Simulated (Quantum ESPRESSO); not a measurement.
# CaS (Oldhamite): interpolated phonons against the q mesh, part 2 of 2

Wanted: the dispersion of CaS (Oldhamite) from q meshes of several sizes.

Quantum ESPRESSO 7.5; DFT LDA, scalar-relativistic, plane waves, PseudoDojo stringent norm-conserving pseudopotentials.

So far. Step 9 (Zone-centre analysis): The rule moves no optical mode by more than 0.1 cm⁻¹. Step 10 (The LO-TO splitting (1 0 0)): The field moves one mode, from 243 to 353 cm⁻¹; the others stay. The relaxed cell has a = 5.562 Å (conventional setting).

The database entry behind the starting cell differs from later determinations by our own check (0.1 to 0.3 % short, probably kX units), so it need not match the best structure at ambient conditions.

### 18. Interpolated phonon bands, q mesh 2×2×2

Contents of matdyn.in:

```
&INPUT
  asr              = 'simple'
  flfrc            = 'x.fc'
  flfrq            = 'x.freq'
  flvec            = 'x.modes'
  q_in_band_form   = .true.
  q_in_cryst_coord = .true.
/
8
  0.0000000   0.0000000   0.0000000  12  ! GAMMA
 -0.0000000   0.5000000   0.5000000  12  ! X
 -0.0000000   0.6250000   0.3750000   1  ! U
 -0.3750000   0.3750000   0.0000000  12  ! K
  0.0000000   0.0000000   0.0000000  12  ! GAMMA
  0.0000000   0.5000000   0.0000000  12  ! L
 -0.2500000   0.5000000   0.2500000  12  ! W
 -0.0000000   0.5000000   0.5000000   1  ! X
```

Command:

```console
$ matdyn.x -in matdyn.in > matdyn.out
```

It took 0.59 s on 1 thread of AMD EPYC 9R45, shared host.

Matdyn.x, sum rule simple. Phonon branches along the path, in cm⁻¹:

| point | branch 1 | branch 2 | branch 3 | branch 4 | branch 5 | branch 6 |
| --- | --- | --- | --- | --- | --- | --- |
| Γ | 0 | 0 | 0 | 243 | 243 | 353 |
| halfway | 100 | 100 | 192 | 251 | 251 | 289 |
| X | 122 | 122 | 185 | 250 | 250 | 267 |
| halfway | 127 | 143 | 182 | 247 | 252 | 267 |
| U | 139 | 174 | 188 | 236 | 253 | 267 |
| jump to K | 139 | 174 | 188 | 236 | 253 | 267 |
| halfway | 116 | 142 | 189 | 212 | 256 | 313 |
| Γ | 0 | 0 | 0 | 243 | 243 | 353 |
| halfway | 114 | 114 | 163 | 231 | 231 | 336 |
| L | 173 | 173 | 209 | 209 | 272 | 284 |
| halfway | 159 | 166 | 221 | 222 | 261 | 265 |
| W | 161 | 161 | 197 | 217 | 263 | 263 |
| halfway | 136 | 154 | 179 | 241 | 255 | 267 |
| X | 122 | 122 | 185 | 250 | 250 | 267 |

### 19. Density of states, q mesh 2×2×2

Contents of matdyn.in:

```
&INPUT
  asr    = 'simple'
  flfrc  = 'x.fc'
  dos    = .true.
  fldos  = 'x.dos'
  nk1    = 14
  nk2    = 14
  nk3    = 14
  deltaE = 1.0
/
```

Command:

```console
$ matdyn.x -in matdyn.in > matdyn.out
```

Run time: 2.3 s. Hardware: 1 thread.

Numbers from this step:

```
vibrational entropy at 300 K : 27.2 J/(mol atoms K)
```

The phonon density of states has structure finer than the step of the table below, so its rows give means over 10 cm⁻¹, whole bins alone (the curve runs from 0 to 354 cm⁻¹). Peaks (cm⁻¹: height): total 154.0: 0.0441, 166.0: 0.0591, 206.0: 0.0463, 254.0: 0.0792, 266.0: 0.0756; Ca 154.0: 0.0309, 166.0: 0.0463, 206.0: 0.0166, 254.0: 0.0297, 266.0: 0.0289; S 154.0: 0.0132, 166.0: 0.0128, 208.0: 0.0313, 254.0: 0.0495, 266.0: 0.0468.

Tetrahedra. Table of phonon density of states by wavenumber; means over each step; values in 1/cm⁻¹/cell:

| wavenumber (cm⁻¹) | total | Ca | S |
| --- | --- | --- | --- |
| 10 | 1.4e-5 | 6.5e-6 | 6.5e-6 |
| 20 | 5.5e-5 | 3.0e-5 | 2.4e-5 |
| 30 | 1.4e-4 | 7.6e-5 | 5.8e-5 |
| 40 | 5.0e-4 | 2.8e-4 | 2.2e-4 |
| 50 | 8.8e-4 | 4.9e-4 | 3.9e-4 |
| 60 | 0.00150 | 8.5e-4 | 6.6e-4 |
| 70 | 0.00215 | 0.00122 | 9.4e-4 |
| 80 | 0.00303 | 0.00172 | 0.00131 |
| 90 | 0.00440 | 0.00252 | 0.00188 |
| 100 | 0.00612 | 0.00354 | 0.00258 |
| 110 | 0.00899 | 0.00526 | 0.00373 |
| 120 | 0.0152 | 0.00905 | 0.00615 |
| 130 | 0.0248 | 0.0152 | 0.00966 |
| 140 | 0.0283 | 0.0180 | 0.0102 |
| 150 | 0.0362 | 0.0247 | 0.0115 |
| 160 | 0.0355 | 0.0271 | 0.00846 |
| 170 | 0.0414 | 0.0327 | 0.00871 |
| 180 | 0.00708 | 0.00446 | 0.00262 |
| 190 | 0.0139 | 0.00817 | 0.00573 |
| 200 | 0.0280 | 0.0129 | 0.0152 |
| 210 | 0.0371 | 0.0116 | 0.0255 |
| 220 | 0.0223 | 0.00671 | 0.0156 |
| 230 | 0.0413 | 0.0144 | 0.0269 |
| 240 | 0.0441 | 0.0177 | 0.0264 |
| 250 | 0.0600 | 0.0232 | 0.0369 |
| 260 | 0.0576 | 0.0205 | 0.0371 |
| 270 | 0.0284 | 0.0122 | 0.0162 |
| 280 | 0.0122 | 0.00653 | 0.00565 |
| 290 | 0.00998 | 0.00530 | 0.00469 |
| 300 | 0.00780 | 0.00387 | 0.00392 |
| 310 | 0.00653 | 0.00315 | 0.00338 |
| 320 | 0.00548 | 0.00258 | 0.00290 |
| 330 | 0.00438 | 0.00202 | 0.00236 |
| 340 | 0.00313 | 0.00142 | 0.00171 |

### 20. The two compared: q mesh 4x4x4 and q mesh 2x2x2

Numbers from this step:

```
root-mean-square difference on the path : 4 cm⁻¹
largest difference on the path          : 15 cm⁻¹
```

The two runs side by side. Further quantities:

| quantity | q mesh 4x4x4 | q mesh 2x2x2 |
| --- | --- | --- |
| CPU time (s, shared host) | 4900 | 730 |

### 21. Phonons on a q mesh, q mesh 3×3×3

Linear response treats each wavevector in the unit cell, with no supercell; the 3×3×3 mesh fixes the range of the force constants to be had.

It starts from a fresh copy of the ground state of step 4.

Contents of ph.in:

```
phonons
&INPUTPH
  prefix = 'x'
  outdir = './tmp'
  fildyn = 'x.dyn'
  tr2_ph = 1.0d-18
  epsil  = .true.
  ldisp  = .true.
  nq1    = 3
  nq2    = 3
  nq3    = 3
/
```

Command:

```console
$ OMP_NUM_THREADS=1 mpirun -n 4 ph.x -nk 4 -in ph.in > ph.out
```

It took 7.3 min on 4 MPI ranks.

The run was cut off at its time limit.

### 22. What came out

```
space group after relaxation                                       : Fm-3m
volume per atom                                                    : 21.5 Å³
gap on the k-mesh                                                  : 1.97 eV
highest optical zone-centre mode (no LO-TO term)                   : 242.6 cm⁻¹
highest mode moved by the LO-TO term                               : 353.1 cm⁻¹
mean high-frequency dielectric constant                            : 5.42
largest Born charge in size (third of the trace)                   : 2.36 e
mean static dielectric constant                                    : 11.5
q mesh                                                             : 4×4×4
lowest mode on the q mesh (acoustic ones at the zone centre apart) : 90.1 cm⁻¹
zero-point energy per atom                                         : 38.7 meV
heat capacity at 300 K                                             : 22.9 J/(mol atoms K)
vibrational entropy at 300 K                                       : 27.3 J/(mol atoms K)
imaginary modes on the q mesh                                      : none
```

In words: On the path the q mesh 1x1x1 and the q mesh 4x4x4 part by 36.4 cm⁻¹ in the root mean square and 101 cm⁻¹ at most; the first costs 4 % of the second's CPU time. On the path the q mesh 2x2x2 and the q mesh 4x4x4 part by 4.0 cm⁻¹ in the root mean square and 15 cm⁻¹ at most; the first costs 15 % of the second's CPU time. The two densest meshes still part, so the bands between solved points are not converged. Each mesh is exact only on its own points: even meshes hold the zone-boundary points at one half, odd ones interpolate them. CaS (Oldhamite) is dynamically stable on the 4×4×4 mesh; its spectrum reaches 353 cm⁻¹. At the LDA level the optical modes of CaS (Oldhamite) at the zone centre (no LO-TO term) lie at 243 cm⁻¹. Along the directions run, the highest mode that the macroscopic field moves lies at 353 cm⁻¹. Lattice motion raises the mean dielectric constant from 5.425 to 11.50. The Born charge of S is -2.361 e against a formal charge of -2, somewhat above it. The Lyddane-Sachs-Teller relation holds: (ωLO/ωTO)² is 2.12 and ε₀/ε∞ is 2.12. These are harmonic frequencies at zero temperature: anharmonic shifts and linewidths and thermal expansion are left out.

[Host names and launcher messages were left out of these logs when they were recorded.]

[Logs are printed without paths, hosts, clocks, repeated set-up lines and the standing remarks that a program may print on its own settings, such as how far it seeks lower states.]

[Hosts, paths, dates, database ids (printed as entryN), source tags and the programs' standing remarks are cut or masked in the printed files.]
